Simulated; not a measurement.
## From PBE to G0W0: CuI (Marshite)

Wanted: the gap of CuI (Marshite) with a many-body correction, and the time that it takes.

Main program and level: unnamed code; PBE, then G0W0 on it, plane waves, PAW.

This is a report of a sequence of runs, with most program output left out.

The database entry behind the starting cell differs from later determinations by our own check (about 0.15 % long (mineral sample)), so it need not match the best structure at ambient conditions.

In doubt: one-shot GW on d or f shells is unsure (step 3), so the values of those runs are not to be relied on; masses and optical values from hybrid runs of this build are listed as unsure (in some of the runs), which bears on the screening that GW takes from such a start.

## 1. The structure

Symmetry: F-43m, No. 216, cubic system. The conventional cell has a = 6.063 Å, b = 6.063 Å, c = 6.063 Å, α = 90.00°, β = 90.00°, γ = 90.00°. Cu has 4 I at 2.63 Å nearest. Nearest to I lie 4 Cu at 2.63 Å. Farther neighbours and most contacts between anions are not listed.

Coordinates:

```cif
data_structure
_symmetry_space_group_name_H-M 'P 1'
_symmetry_Int_Tables_number 1
_cell_length_a 4.2872
_cell_length_b 4.2872
_cell_length_c 4.2872
_cell_angle_alpha 60.000
_cell_angle_beta 60.000
_cell_angle_gamma 60.000
_cell_volume 55.72
loop_
_atom_site_label
_atom_site_type_symbol
_atom_site_fract_x
_atom_site_fract_y
_atom_site_fract_z
_atom_site_occupancy
Cu1 Cu 0.25000 0.25000 0.25000 1
I2 I 0.00000 0.00000 0.00000 1
```

The cell and positions come from the Crystallography Open Database and are kept as given unless a step says otherwise. Spin-orbit coupling is left out unless a step names it. The default PAW set here is soft_2. Its files were made with PBE.

## 2. The PBE band structure

Levels along a band path and on the mesh show where this functional puts the band edges.

This step: DFT, PBE, plane waves, PAW.

input.yaml reads:

```yaml
crystal:
  lattice:
    - [0.0, 3.0315, 3.0315]
    - [3.0315, 0.0, 3.0315]
    - [3.0315, 3.0315, 0.0]
  atoms:
    - { symbol: Cu, position: [0.25, 0.25, 0.25] }
    - { symbol: I, position: [0.0, 0.0, 0.0] }
kpoints:
  mp_grid: { grid: [6, 6, 6] }
  band_path:
    path:
      - [[0.0, 0.0, 0.0], [-0.5, -0.5, 0.0], [-0.375, -0.375, 0.25]]
      - [[-0.375, 0.0, 0.375], [0.0, 0.0, 0.0], [0.0, 0.0, 0.5], [-0.5, -0.25, 0.25], [-0.5, -0.5, 0.0]]
    npoints: 10
hamiltonian:
  xc: pbe
scf:
  occupations: { method: fermi_dirac, width: 0.02 }
  n_extra_bands: 4
output:
  eigenvalues: true
  write_density: true
  write_potential: true
  elf: true
  volumetric_format: npy
```

Run with:

```console
$ dft run input.yaml --threads 3 --pin off --max-ram 92160MiB --backend cuda --events-out ev --progress --plain --runs-dir out --devices 1 --max-vram 13GiB  # rebuilt from the run's record
```

Run time: 3.1 s. Hardware: 1 × NVIDIA H100 80GB HBM3 (shared by 6 runs) with 3 threads of AMD EPYC 7R13 (Zen 3), shared host; peak memory 0.91 GiB.

This step gave:

| Item | Value |
| --- | --- |
| filled bands | 18 |
| gap | 1.121 eV |
| valence top at | Γ |
| conduction bottom at | Γ |
| least direct gap | 1.121 eV |

Over mesh and path the gap is 1.121 eV, direct, at k = Γ.

Electronic bands along the path, in eV, zero at the top of the highest nominally filled band:

```tsv
point	band 15	band 16	band 17	band 18	band 19	band 20	band 21	band 22
Γ	-1.85	0.00	0.00	0.00	1.12	4.88	4.88	4.88
halfway	-1.80	-1.09	-0.88	-0.88	3.20	3.39	6.79	6.79
X	-1.79	-1.76	-1.49	-1.49	2.71	2.90	9.17	9.75
halfway	-1.80	-1.78	-1.48	-1.43	2.87	3.38	8.41	8.99
U	-1.82	-1.71	-1.51	-1.24	3.09	4.62	7.54	7.86
jump to K	-1.82	-1.71	-1.51	-1.24	3.09	4.62	7.54	7.86
halfway	-1.82	-1.33	-1.07	-0.39	3.09	4.99	5.57	5.64
Γ	-1.85	0.00	0.00	0.00	1.12	4.88	4.88	4.88
halfway	-1.86	-1.27	-0.37	-0.37	2.25	5.43	5.43	5.47
L	-1.82	-1.78	-0.71	-0.71	2.14	5.42	5.42	7.38
halfway	-1.84	-1.72	-1.30	-1.00	3.48	4.68	6.22	7.42
W	-1.90	-1.77	-1.60	-1.26	4.48	4.65	6.01	6.38
halfway	-1.87	-1.77	-1.55	-1.34	3.39	3.50	7.79	7.91
X	-1.79	-1.76	-1.49	-1.49	2.71	2.90	9.17	9.75
```

ELF in the ac plane of a cell with a along [110], b along [-110] and c along [001] of the cube at fractional y = 0.000, with atoms of Cu and I within 0.2 Å of it. It is the smooth field of the valence electrons, not physical close to the nuclei.

Ten even steps from '0' (0.01) to '9' (0.78), each cell a mean:
```
347842136863347842136863
678622214786678622214786
887324422588887324422588
763138952257763138952257
322236842123322236842123
001222322110001222322110
001111111100001111111100
000011111000000011111000
000000000000000000000000
000000000000000000000000
110000000001110000000001
542100000135542100000135
886410002578886410002578
788730015887788730015887
467851037875467851037875
447862137863447862137863
```
Columns run along a (8.6 Å), rows up along c (6.1 Å), edges of the conventional cell, whose origin can differ from the input's. Atoms in or near the plane, at fractional coordinates: Cu at (0.75, 0.75), Cu at (0.25, 0.75), I at (0.50, 0.00), I at (0.00, 0.00).

Electrostatic potential energy in the ac plane of a cell with a along [110], b along [-110] and c along [001] of the cube at fractional y = 0.000, with atoms of Cu and I within 0.2 Å of it. With pseudopotentials it is smooth inside the atoms' cores, unlike the true potential.

Values in eV, 9 rows by 16 columns, each cell a mean:
```
  2  -9   4   6   5   6  -6  -2   2  -9   4   6   5   6  -6  -2
 -2   4  -1 -29 -33  -9   5   0  -2   4  -1 -29 -33  -9   5   0
 11  10  -3 -35 -38 -14   9  11  11  10  -3 -35 -38 -14   9  11
 12  12   9   0  -2   7  11  12  12  12   9   0  -2   7  11  12
 12  12  12  11  11  12  12  12  12  12  12  11  11  12  12  12
 12  12  12  12  12  12  12  12  12  12  12  12  12  12  12  12
 10  11  12  12  12  12  11  10  10  11  12  12  12  12  11  10
 -6   1  10  12  12  11   4  -5  -6   1  10  12  12  11   4  -5
  8  -9   4  11  11   8  -8   3   8  -9   4  11  11   8  -8   3
```
Columns run along a (8.6 Å; values clipped at the 3rd and 97th percentile), rows up along c (6.1 Å), edges of the conventional cell, whose origin can differ from the input's. Atoms in or near the plane, at fractional coordinates: Cu at (0.75, 0.75), Cu at (0.25, 0.75), I at (0.50, 0.00), I at (0.00, 0.00).

## 3. The quasiparticle correction

G0W0 replaces the xc potential by a self-energy built once from the orbitals of the start. Levels are corrected in the window of bands that the input names, at points of the mesh.

This step: G0W0 on PBE, plane waves, PAW.

input.yaml, the sections that differ from step 2:

```yaml
kpoints:
  mp_grid: { grid: [4, 4, 4] }
scf:
  occupations: { method: fixed }
gw:
  n_empty_bands: 357
  ecut_chi: 200.0
  qp_bands: [v2, c2]
  qp_kpoints: band_edges
  screening: { model: contour_deformation }
# crystal, hamiltonian: as in step 2
# output: removed
```

The job ended after 9 s (1 × NVIDIA H100 80GB HBM3 (shared by 6 runs) with 3 threads; peak memory 1.3 GiB; 16 s of CPU time).

This step gave:

| Property | Result |
| --- | --- |
| bands summed | 375 |
| RPA ε∞ on this mesh (eigenvalues) | 9.400, 9.400, 9.400 |
| plane waves in the screening matrix | 339 |
| q-points in the mesh | 64 |
| G0W0 gap over the corrected points | 1.872 eV |
| k of the valence top | 0, 0, 0 |
| k of the conduction bottom | 0, 0, 0 |
| starting gap on the mesh | 1.118 eV |
| Z at the valence top | 0.7006 |
| Z at the conduction bottom | 0.7727 |
| least direct G0W0 gap over the corrected points | 1.872 eV |

Over 6 of 8 irreducible mesh points the G0W0 gap is 1.872 eV, direct, at k = Γ. The PBE gap of this run on the mesh is 1.118 eV. The two states that bound the G0W0 gap lie that far apart at the start, so the correction of the gap is 1.872 − 1.118 = +0.754 eV. The start of this run differs from the step before in mesh (6×6×6 and 4×4×4).

Labels follow the order of the start: v1 is the top filled band, c1 the lowest empty one; levels that stay degenerate share a row, the window can cut a multiplet, doubted levels are not marked in this list, bands outside the window were not corrected, and the list may be a part of the corrected levels. The levels before and after the correction (eV, zero at the valence-band top of each column):

```tsv
	conduction bottom	valence top
Kohn-Sham	1.12	0.00
G0W0	1.87	0.00
```

```tsv
	level	occupation	energy (eV)
Kohn-Sham	Γ v2-v1	2	0.000
Kohn-Sham	Γ c1	0	1.118
Kohn-Sham	Γ c2	0	4.869
G0W0	Γ v2-v1	2	0.000
G0W0	Γ c1	0	1.872
G0W0	Γ c2	0	5.656
```

The parts of the quasiparticle energy for the two states that bound the G0W0 gap, in eV on the run's own scale (QP = start + Σx + Σc − Vxc, with Σc at the quasiparticle energy):

```tsv
edge	k	band	start	Σx	Σc	Vxc	Z	QP
valence top	Γ	17	8.168	−35.917	5.460	−29.833	0.701	7.543
conduction bottom	Γ	19	9.287	−8.061	−4.313	−12.503	0.773	9.416
```

## 4. Spin-orbit coupling

This run has two-component orbitals with spin-orbit coupling.

This step: DFT, PBE with spin-orbit coupling, plane waves, PAW.

input.yaml, the sections that differ from step 3:

```yaml
kpoints:
  mp_grid: { grid: [6, 6, 6] }
  band_path:
    path:
      - [0.0, 0.0, 0.0]
      - [-0.5, -0.5, 0.0]
      - [-0.375, -0.375, 0.25]
      - [-0.375, 0.0, 0.375]
      - [0.0, 0.0, 0.5]
      - [-0.5, -0.25, 0.25]
    npoints: 1
scf:
  occupations: { method: fermi_dirac, width: 0.02 }
  n_extra_bands: 8
magnetization:
  noncollinear: true
  spin_orbit: true
output:
  eigenvalues: true
# crystal, hamiltonian: as in step 3
# gw: removed
```

It took 3.8 s on 1 × NVIDIA H100 80GB HBM3 (shared by 6 runs) with 3 threads; peak memory 1 GiB; 6.5 s of CPU time.

Numbers from this step:

```yaml
gap: 0.9660 eV
valence_top_at: Γ
conduction_bottom_at: Γ
least_direct_gap: 0.9660 eV
```

Over mesh and listed points the gap is 0.966 eV, direct, at k = Γ. PBE+SOC against PBE: 0.966 − 1.121 = −0.155 eV, with the same mesh, set of files (read in its fully relativistic form for the spin-orbit run) and cutoff, and both edges at the same k points. The spin-orbit run sees mesh and listed points alone, so its gap is an upper bound: the coupling can move an edge off these points, the more so as this crystal has no centre of inversion, and the change over the zone, its sign included where it is small, is not known.

## 5. The runs together

Each gap is the least one over the points named; times are wall times on shared hosts, not benchmarks. A G0W0 time includes the run's own self-consistent start. Runs with listed points see these and the mesh alone, so an edge that moves elsewhere is missed. Rows marked * are further runs, not shown as steps, whose inputs differ from the G0W0 step on the same start in the columns given; solver thresholds can differ too.

```tsv
level	mesh	files, cutoff	bands summed, screening	points	gap (eV)	valence top	conduction bottom	least direct gap (eV)	time
PBE	6×6×6	soft_2 PAW, 420 eV	-	mesh and path	1.121	Γ	Γ	1.121	3.1 s
PBE+SOC	6×6×6	soft_2 PAW, 420 eV	-	mesh and listed points	0.966	Γ	Γ	0.966	3.8 s
G0W0@PBE*	4×4×4	soft_2 PAW, 420 eV	76, 60 eV	6 of 8 irreducible mesh points	2.312	Γ	Γ	2.312	5.2 s
G0W0@PBE*	4×4×4	soft_2 PAW, 420 eV	184, 120 eV	6 of 8 irreducible mesh points	1.949	Γ	Γ	1.949	6.3 s
G0W0@PBE	4×4×4	soft_2 PAW, 420 eV	375, 200 eV	6 of 8 irreducible mesh points	1.872	Γ	Γ	1.872	9 s
G0W0@PBE*	4×4×4	soft_2 PAW, 420 eV	184, 120 eV, plasmon pole	6 of 8 irreducible mesh points	1.945	Γ	Γ	1.945	8.5 s
```

## 6. Summary of results

```
PBE gap over mesh and path                       : 1.121 eV, direct, at k = Γ
G0W0@PBE gap over 6 of 8 irreducible mesh points : 1.872 eV, direct, at k = Γ
PBE+SOC gap over mesh and listed points          : 0.966 eV
GW settings                                      : 4×4×4 mesh, 357 empty bands, screening to 200 eV
known limits                                     : finite bands, screening cutoff and k mesh; no spin-orbit coupling in G0W0; d shells not analysed
```

In words: Over 6 of 8 irreducible mesh points the G0W0 gap is 1.872 eV, direct, at k = Γ. The PBE gap of this run on the mesh is 1.118 eV. The two states that bound the G0W0 gap lie that far apart at the start, so the correction of the gap is 1.872 − 1.118 = +0.754 eV. The valence state moves by 7.543 − 8.168 = −0.625 eV and the conduction state by 9.416 − 9.287 = +0.129 eV, on the run's own scale; how far single levels stand from their limit in bands is not shown. Both edges that PBE shows over mesh and path lie at k points where levels were corrected. Levels at other points were not corrected, so a lower G0W0 gap elsewhere in the zone is not ruled out. From 76 bands and 60 eV to 375 bands and 200 eV the gap moves by 1.872 − 2.312 = −0.440 eV (rung by rung 2.312, 1.949, 1.872 eV); bands and screening cutoff rise together, so their parts are not told apart. A line in one over the bands through the two highest rungs gives 1.872 + (1.872 − 1.949) × 184 / (375 − 184) = 1.798 eV, and through the pair below 1.949 + (1.949 − 2.312) × 76 / (184 − 76) = 1.694 eV. The two differ by 0.104 eV, not under the 0.030 eV asked, so the law does not hold well over these rungs and the limit is not known. With the plasmon pole model in place of the contour deformation model and all else as in the G0W0@PBE row with 184 bands, the gap differs by 1.945 − 1.949 = −0.004 eV. G0W0 on other starts in this series, not shown as steps and not all at these settings: 2.706 eV on HSE06 (4×4×4, soft_2 PAW, 184 bands, 120 eV) and 1.881 eV on LDA (4×4×4, soft_2 PAW, 184 bands, 120 eV). PBE+SOC against PBE: 0.966 − 1.121 = −0.155 eV, with the same mesh, set of files (read in its fully relativistic form for the spin-orbit run) and cutoff, and both edges at the same k points. The spin-orbit run sees mesh and listed points alone, so its gap is an upper bound: the coupling can move an edge off these points, the more so as this crystal has no centre of inversion, and the change over the zone, its sign included where it is small, is not known. What spin-orbit coupling does to the G0W0 levels was not computed, so no sum with the G0W0 gap is formed. The G0W0 runs are scalar-relativistic. One-shot GW is known to converge slowly in bands for compounds with shallow d shells. The cell holds Cu; the filling of the d shell and its place against the gap were not analysed here. No pair of G0W0 runs that differ in the mesh alone is shown (4×4×4 is a supercell whose nearest images lie 17 Å apart), so the error from the mesh is not known here. G0W0@PBE runs of this series with other atomic data on the same mesh, not shown as steps, give 1.952 eV (hard PAW, 700 eV, 184 bands, screening to 120 eV; the table's row with the same empty bands and screening cutoff has 1.949 eV); where bands and cutoffs differ too, the part of the files is not isolated.

[Paths, hosts, dates, memory and timing lines, banners, echoed tables and standing remarks are left out of the program output.]

[Logs are printed without paths, hosts, clocks, repeated set-up lines and the standing remarks that a program may print on its own settings, such as how far it seeks lower states.]

[Runs of the session that timed out or met a known fault of the program may be left out.]

[Cells called generated may have been cut or substituted from an entry of the Crystallography Open Database or the Materials Project.]

[Hosts, paths, dates, database ids (printed as entryN), source tags and the programs' standing remarks are cut or masked in the printed files.]

[Where an RPA ε∞ is given, it is that of the G0W0 mesh and is not shown converged in it. Names of k-points follow the symmetry that the program found, which can be lower than the space group named. Band edges on a path are those of the sampled points; other points can move an edge, and change direct to indirect where valleys lie close.]

[Hybrid gaps are those of their k-mesh and are not shown converged in it.]
